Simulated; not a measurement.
**SnS2 (model structure): second-harmonic generation and kin**

How strongly does SnS2 (model structure) double the frequency of light? The structure is a model built here, which may or may not match a known phase.

Program: an electronic-structure code. Level of theory: DFT, PBE, plane-wave PAW, default files, scalar-relativistic, independent-particle optical response without local fields. Results are calculated unless marked as measured.

Report form: the programs' logs are mostly left out.

## (1) Set-up

The cell holds 3 atoms: 1 Sn and 2 S. Its edges and angles: a = 3.668 Å, b = 3.668 Å, c = 29.711 Å, α = 90.0°, β = 90.0°, γ = 90.0°. All Ge replaced by Sn in a single layer of GeS2. Vacuum lies along c. The height across the vacuum is the one that the program set for its solve, not the one typed.

## (2) Relaxation

Spectra hang on bond lengths, so the cell is first brought to its minimum.

This step: DFT, PBE, plane-wave PAW, default files, scalar-relativistic, relaxation.

The input, input.yaml:

```yaml
crystal:
  lattice:
    - [3.66805766, 0.0, 0.0]
    - [0.0, 3.66805766, 0.0]
    - [0.0, 0.0, 18.80997154]
  atoms:
    - { symbol: Sn, position: [0.0, 0.5, 0.5] }
    - { symbol: S, position: [0.0, 0.0, 0.57856416] }
    - { symbol: S, position: [0.5, 0.5, 0.42143584] }
  periodic: [true, true, false]
kpoints:
  mp_grid: { grid: [7, 7, 1] }
scf:
  occupations: { method: fermi_dirac, width: 0.05 }
hamiltonian:
  xc: pbe
  pseudopotentials: { kind: paw }
output:
  forces: true
  stress: true
relax:
  f_tol: 0.02
  max_steps: 50
  cell: {}
```

Command:

```bash
dft run input.yaml --threads 4 --pin off --max-ram 8192MiB --backend cpu --events-out ev --progress --plain --runs-dir out
```

Wall time 6.7 s (4 threads of Intel Xeon 6975P-C (Granite Rapids), shared host); peak memory 0.64 GiB; 23 s of CPU time.

With the open boundary the program solves in a cell lengthened to 29.7 Å along the normal; volumes below are of that cell.

Relaxation path:

```
step  energy less that of the first step (eV)  largest force component (eV/Å)  volume (Å³)
   1                                   0.0000                          1.2818       399.75
   2                                  -0.1512                          0.2428       410.95
   3                                  -0.1689                          0.0300       421.07
   4                                  -0.1702                          0.0031       425.97
  5*                                  -0.1714                          0.0042       425.97
```

Relaxation steps marked * repeat the geometry before them on a plane-wave basis chosen anew for their cell, so energy and pressure can jump there.

The run keeps the 8 symmetry operations that it works with, so distortions that break them were not tested.

```
cell as run  before  after  change
      a (Å)   3.668  3.786  +3.2 %
      b (Å)   3.668  3.786  +3.2 %
```

The atoms that moved most (Å, along periodic axes as changes of fractional coordinates times the final cell, across vacuum about the mean position):

```
atom     dx     dy      dz  length
  S2  0.000  0.000   0.061   0.061
  S3  0.000  0.000  -0.061   0.061
```

Final coordinates:

```cif
data_structure
_symmetry_space_group_name_H-M 'P 1'
_symmetry_Int_Tables_number 1
_cell_length_a 3.7864
_cell_length_b 3.7864
_cell_length_c 29.7112
_cell_angle_alpha 90.000
_cell_angle_beta 90.000
_cell_angle_gamma 90.000
_cell_volume 425.97
loop_
_atom_site_label
_atom_site_type_symbol
_atom_site_fract_x
_atom_site_fract_y
_atom_site_fract_z
_atom_site_occupancy
Sn1 Sn 0.00000 0.50000 0.31655 1
S2 S 0.00000 0.00000 0.36833 1
S3 S 0.50000 0.50000 0.26476 1
```

The relaxation ends with a largest force component of 0.0042 eV/Å.

## (3) Ground state and bands

The self-consistent density comes first; it also tells whether there is a gap, which decides the occupations and the need for a Drude term.

This step: DFT, PBE, plane-wave PAW, default files, scalar-relativistic, ground state.

The input, input.yaml:

```yaml
crystal:
  lattice:
    - [3.7864411339, 0.0, 0.0]
    - [0.0, 3.7864411339, 0.0]
    - [0.0, 0.0, 18.08]
  atoms:
    - { symbol: Sn, position: [0.0, 0.5, 0.5] }
    - { symbol: S, position: [0.0, 0.0, 0.5851019182] }
    - { symbol: S, position: [0.5, 0.5, 0.4148980818] }
kpoints:
  mp_grid: { grid: [7, 7, 1] }
  band_path:
    path: [[0.5, 0.5, 0.0], [0.0, 0.0, 0.0], [0.0, 0.5, 0.0], [0.5, 0.5, 0.0]]
    npoints: 20
scf:
  occupations: { method: fermi_dirac, width: 0.05 }
  n_extra_bands: 7
hamiltonian:
  xc: pbe
  pseudopotentials: { kind: paw }
output:
  forces: true
  stress: true
  populations: true
  write_bands: true
```

It took 3.1 s on 4 threads; peak memory 0.6 GiB; 11 s of CPU time.

This step gave:

| Property | Result |
| --- | --- |
| free energy | -7829.2277 eV |
| Fermi energy | -1.961 eV |
| gap by band count | 1.440 eV |
| electrons | 26 |
| symmetry operations | 8 |
| gap on the path | 1.425 eV |
| least direct gap on the path | 1.695 eV |

There is a gap, 1.42 eV on the path.

## (4) Spectrum

With the density converged, the vertical transitions are summed over the zone.

This step: DFT, PBE, plane-wave PAW, default files, scalar-relativistic, independent-particle optical response without local fields.

input.yaml, the sections that differ from step 3:

```yaml
kpoints:
  mp_grid: { grid: [7, 7, 1] }
scf:
  occupations: { method: fixed }
output:
  optics:
    e_range: [0, 12]
    de: 0.05
    sigma: 0.1
    nscf_kmesh: { grid: [12, 12, 1] }
    bands: { spectra_wanted_up_to: 12 }
# crystal, hamiltonian: as in step 3
```

Run time: 13 s. Hardware: 4 threads; peak memory 0.99 GiB; 50 s of CPU time.

This step gave:

* static polarisability along x: 2.514 Å
* onset (0.5 % absorbance, or the direct gap if higher): 1.700 eV
* strongest absorbance peak: 4.900 eV
* peak absorbance: 17.83 %
* least direct gap on the mesh: 1.695 eV
* bands summed: 47
* spectra valid up to: 16.63 eV
* program's estimate of the k-sum error in Im epsilon: 0.06 %
* electrons in the f-sum: 15.15

The absorbance of the free sheet, E ∥ x or y has structure finer than the step of the table below, so its rows give means over 0.25 eV, whole bins alone (the curve runs from 0 to 12 eV). Peaks (eV: height): 4.050: 16.1, 4.900: 17.8, 5.600: 12.5, 6.600: 14.0, 7.950: 14.5, 9.150: 11.8, 10.900: 10.5.

Absorbance of the free sheet, E ∥ x or y against photon energy; means over each step:

```
photon energy (eV)  absorbance of the free sheet, E ∥ x or y (%)
              1.25                                             0
              1.50                                        0.0277
              1.75                                         0.741
              2.00                                          1.52
              2.25                                         0.726
              2.50                                         0.374
              2.75                                         0.334
              3.00                                         0.644
              3.25                                          1.05
              3.50                                          1.07
              3.75                                          5.28
              4.00                                          14.4
              4.25                                          10.4
              4.50                                          6.18
              4.75                                          11.9
              5.00                                          14.4
              5.25                                          9.73
              5.50                                          12.1
              5.75                                          9.29
              6.00                                          5.04
              6.25                                          6.87
              6.50                                          12.4
              6.75                                          10.9
              7.00                                          10.0
              7.25                                          10.1
              7.50                                          11.4
              7.75                                          11.7
              8.00                                          13.7
              8.25                                          11.8
              8.50                                          8.42
              8.75                                          7.64
              9.00                                          9.27
              9.25                                          10.9
              9.50                                          7.38
              9.75                                          6.47
             10.00                                          5.91
             10.25                                          5.67
             10.50                                          6.51
             10.75                                          9.09
             11.00                                          9.62
             11.25                                          7.72
             11.50                                          5.94
             11.75                                          4.76
```

## (5) Second-order susceptibility

Perturbation theory gives the static χ(2) as a third derivative of the energy, with local fields and without empty bands; it vanishes with a centre of inversion.

This step: DFT, PBE, plane-wave PAW, default files, scalar-relativistic, static second-order response by perturbation theory.

input.yaml, the sections that differ from step 4:

```yaml
crystal:
  lattice:
    - [3.7864411339, 0.0, 0.0]
    - [0.0, 3.7864411339, 0.0]
    - [0.0, 0.0, 18.08]
  atoms:
    - { symbol: Sn, position: [0.0, 0.5, 0.5] }
    - { symbol: S, position: [0.0, 0.0, 0.5851019182] }
    - { symbol: S, position: [0.5, 0.5, 0.4148980818] }
  periodic: [true, true, false]
dielectric:
  raman: true
# kpoints, scf, hamiltonian: as in step 4
# output: removed
```

Wall time 2.4 min (4 threads); peak memory 2.3 GiB.

This step gave:

| Item | Value |
| --- | --- |
| largest chi(2) component at low energy | 1.449 nm pm/V |

Static second-order susceptibility; symmetry ties some of these components together, cell value times cell height. Chi2, by row:

```
component  χ(2) (nm·pm/V)
      xxz           -1.45
      yyz            1.45
```

## (6) Summary of results

```json
{"gap on the path": "1.42 eV", "least direct gap on the path": "1.70 eV", "static polarisability along x": "2.51 Å", "onset (0.5 % absorbance, or the direct gap if higher)": "1.70 eV", "strongest absorbance peak": "4.90 eV", "peak absorbance": "17.8 %", "largest chi(2) component at low energy (second-order susceptibility)": "1.45 nm pm/V"}
```

In words: The largest component at low energy is 1.45 nm pm/V. In the base spectrum excitons and phonon-assisted transitions are missing, and so are local fields; PBE gaps are as a rule too small, which pulls the onset down and the polarisability up. In the base run ε includes the program's bounded estimate of what the bands above those summed add. Spin-orbit coupling is left out although heavy atoms are present. In the base run the cell is 18.1 Å high, and the in-plane polarisability is (ε − 1) times that height over 4π; a run in another cell uses its own height.

[Logs are printed without paths, hosts, clocks, repeated set-up lines and the standing remarks that a program may print on its own settings, such as how far it seeks lower states.]

[Hosts, paths, dates, database ids (printed as entryN), source tags and the programs' standing remarks are cut or masked in the printed files.]
